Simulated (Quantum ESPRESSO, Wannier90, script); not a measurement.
# MnS: do exchange couplings predict the energies of magnetic orders?, part 2 of 2

How well do couplings taken about one state of MnS predict the energy of another order?

Quantum ESPRESSO, Wannier90 and TB2J; PBE with U = 4 eV on Mn, plane waves, collinear spins.

So far. Step 2 (Self-consistent run): The run ends ferromagnetic, in the typed pattern. Step 7 (Couplings by TB2J, mesh 7×7×7): A run on the coarser mesh 5×5×5 gave -6.13 meV for the first shell, close to this value; farther shells can move more.

### Step 8. Order with parallel moments +

Level of this step: PBE+U plane-wave DFT, collinear spins, PseudoDojo norm-conserving scalar-relativistic potentials (Quantum ESPRESSO).

Each order is converged on its own, with no rigid moments, to test what the couplings predict.

Input file order.in:

```
&control
  calculation = 'scf', prefix = 'w', outdir = './tmp', pseudo_dir = './pseudo'
/
&system
  ibrav = 0, nat = 2, ntyp = 2
  ecutwfc = 98
  occupations = 'smearing', smearing = 'fd', degauss = 0.003675
  nspin = 2
  starting_magnetization(1) = 0.450
/
&electrons
  conv_thr = 1e-07, mixing_beta = 0.25, mixing_mode = 'local-TF', electron_maxstep = 100
/
CELL_PARAMETERS angstrom
 0.00000000 2.80000000 2.80000000
 2.80000000 0.00000000 2.80000000
 2.80000000 2.80000000 0.00000000
ATOMIC_SPECIES
 Mn 1.0 Mn.upf
 S 1.0 S.upf
ATOMIC_POSITIONS crystal
 Mn 0.00000000 0.00000000 0.00000000
 S 0.25000000 0.25000000 0.25000000
K_POINTS automatic
 9 9 9 0 0 0
HUBBARD ortho-atomic
 U Mn-3d 4.0
```

Command:

```console
$ OMP_NUM_THREADS=1 mpirun -n 4 pw.x -nk 4 -in order.in > order.out
```

Log:

```text
[excerpt: banner, timings and solver notes left out]
[banner, memory and clock lines left out]
     bravais-lattice index     =            0
     lattice parameter (alat)  =       7.4829  a.u.
     unit-cell volume          =     296.2789 (a.u.)^3
     number of atoms/cell      =            2
     number of atomic types    =            2
     number of electrons       =        21.00
[...]
ewald contribution        =    -126.71880431 Ry
     Hubbard energy            =       0.03955566 Ry
     total magnetization       =     5.00 Bohr mag/cell
     absolute magnetization    =     5.00 Bohr mag/cell
     convergence has been achieved in  10 iterations
     XML data file, charge density, pseudopotentials, collected wavefunctions
                                        0.00s GPU  (     614 calls)
     Hubbard U routines
     Hubbard U routines
[key lines of the parts left out:]
!    total energy              =    -239.94291921 Ry
the Fermi energy is     7.8703 ev
```

The job ended after 18 s (4 MPI ranks of Arm Neoverse V2, shared host; 72 s of CPU time).

The typed signs were kept, and the largest moment is 4.36 μB.

### Step 9. Order antiferro q=(0,1/2,1/2) +−

The next order is run with the same settings on a mesh of roughly like spacing.

Input file order.in:

```
&control
  calculation = 'scf', prefix = 'w', outdir = './tmp', pseudo_dir = './pseudo'
/
&system
  ibrav = 0, nat = 4, ntyp = 3
  ecutwfc = 98
  occupations = 'smearing', smearing = 'fd', degauss = 0.003675
  nspin = 2
  starting_magnetization(1) = 0.450
  starting_magnetization(2) = -0.450
/
&electrons
  conv_thr = 1e-07, mixing_beta = 0.25, mixing_mode = 'local-TF', electron_maxstep = 100
/
CELL_PARAMETERS angstrom
 0.00000000 2.80000000 2.80000000
 5.60000000 0.00000000 5.60000000
 5.60000000 2.80000000 2.80000000
ATOMIC_SPECIES
 Mn1 1.0 Mn.upf
 Mn2 1.0 Mn.upf
 S 1.0 S.upf
ATOMIC_POSITIONS crystal
 Mn1 0.00000000 0.00000000 0.00000000
 Mn2 0.00000000 0.50000000 0.00000000
 S 0.25000000 0.00000000 0.25000000
 S 0.25000000 0.50000000 0.25000000
K_POINTS automatic
 9 9 9 0 0 0
HUBBARD ortho-atomic
 U Mn1-3d 4.0
 U Mn2-3d 4.0
```

Log:

```text
[excerpt: banner, timings and solver notes left out]
[banner, memory and clock lines left out]
     bravais-lattice index     =            0
     lattice parameter (alat)  =       7.4829  a.u.
     unit-cell volume          =     592.5578 (a.u.)^3
     number of atoms/cell      =            4
     number of atomic types    =            3
     number of electrons       =        42.00
[...]
ewald contribution        =    -253.43760863 Ry
     Hubbard energy            =       0.09341518 Ry
     total magnetization       =    -0.00 Bohr mag/cell
     absolute magnetization    =     9.66 Bohr mag/cell
     convergence has been achieved in  12 iterations
     XML data file, charge density, pseudopotentials, collected wavefunctions
                                        0.00s GPU  (    2274 calls)
     Hubbard U routines
     Hubbard U routines
[key lines of the parts left out:]
!    total energy              =    -479.90056876 Ry
the Fermi energy is     7.2825 ev
```

Elapsed: 4.7 min, on 4 MPI ranks.

The typed signs were kept, and the largest moment is 4.29 μB.

### Step 10. Order antiferro q=(0,0,1/2) +−

The next order is run with the same settings on a mesh of roughly like spacing.

This run holds the same structure in another cell (b 7.920 → 3.960 Å, c 6.859 → 7.920 Å, α 30.0 → 60.0°, β 54.7 → 60.0°).

Changes to order.in since step 9:

```diff
@@ -16,4 +16,4 @@
  0.00000000 2.80000000 2.80000000
- 5.60000000 0.00000000 5.60000000
- 5.60000000 2.80000000 2.80000000
+ 2.80000000 0.00000000 2.80000000
+ 5.60000000 5.60000000 0.00000000
 ATOMIC_SPECIES
@@ -24,7 +24,7 @@
  Mn1 0.00000000 0.00000000 0.00000000
- Mn2 0.00000000 0.50000000 0.00000000
- S 0.25000000 0.00000000 0.25000000
- S 0.25000000 0.50000000 0.25000000
+ Mn2 0.00000000 0.00000000 0.50000000
+ S 0.25000000 0.25000000 0.12500000
+ S 0.25000000 0.25000000 0.62500000
 K_POINTS automatic
- 9 9 9 0 0 0
+ 10 10 5 0 0 0
 HUBBARD ortho-atomic
```

Log:

```text
[excerpt: banner, timings and solver notes left out]
[banner, memory and clock lines left out]
     bravais-lattice index     =            0
     lattice parameter (alat)  =       7.4829  a.u.
     unit-cell volume          =     592.5578 (a.u.)^3
     number of atoms/cell      =            4
     number of atomic types    =            3
     number of electrons       =        42.00
[...]
ewald contribution        =    -253.43760863 Ry
     Hubbard energy            =       0.09013909 Ry
     total magnetization       =    -0.00 Bohr mag/cell
     absolute magnetization    =     9.72 Bohr mag/cell
     convergence has been achieved in  12 iterations
     XML data file, charge density, pseudopotentials, collected wavefunctions
                                        0.00s GPU  (    1727 calls)
     Hubbard U routines
     Hubbard U routines
[key lines of the parts left out:]
!    total energy              =    -479.89717414 Ry
the Fermi energy is     7.9794 ev
```

The job ended after 2.3 min (4 MPI ranks; 9 min of CPU time).

The typed signs were kept, and the largest moment is 4.31 μB.

### Step 11. The test

With E = −Σ J e·e over ordered pairs, the couplings give each order's energy by summing J times the product of the signs. Wavevectors q are fractions of the reciprocal vectors of the primitive cell. Both columns are counted from the first order, in meV a magnetic atom.

```csv
order,largest moment (μB),self-consistent,from the couplings
ferro +,4.36,0.0,0.0
"antiferro q=(0,1/2,1/2) +−",4.29,-100.2,-95.9
"antiferro q=(0,0,1/2) +−",4.31,-77.1,-70.5
```

### Step 12. Outcome

- energy of antiferro q=(0,1/2,1/2) +− above the first order: -100.2 meV self-consistent, -95.9 meV from the couplings
- energy of antiferro q=(0,0,1/2) +− above the first order: -77.1 meV self-consistent, -70.5 meV from the couplings

What this shows: For antiferro q=(0,1/2,1/2) +− the couplings predict -95.9 meV and the self-consistent runs give -100.2 meV, a ratio of 0.96. For antiferro q=(0,0,1/2) +− the couplings predict -70.5 meV and the self-consistent runs give -77.1 meV, a ratio of 0.91. Of the orders run, antiferro q=(0,1/2,1/2) +− lies lowest. The couplings reach to 7.9 Å, describe small rotations about one state, and rest on the on-site splitting alone; TB2J also has known faults with misplaced Wannier centres. Other orders than these were not tried.

[Logs and program files are shortened in this print: banners, set-up blocks, solver, clock and traceback lines can be left out without a mark of their own.]

[Logs are printed without paths, hosts, clocks, repeated set-up lines and the standing remarks that a program may print on its own settings, such as how far it seeks lower states.]

[Hosts, paths, dates, database ids (printed as entryN), source tags and the programs' standing remarks are cut or masked in the printed files.]

[Where a cell is said to come from a database of computed structures, the database is the Materials Project.]

[Lattice constants of own cells that a recipe calls measured were typed without a cited source.]

[This study's Quantum ESPRESSO runs used version 7.5.]
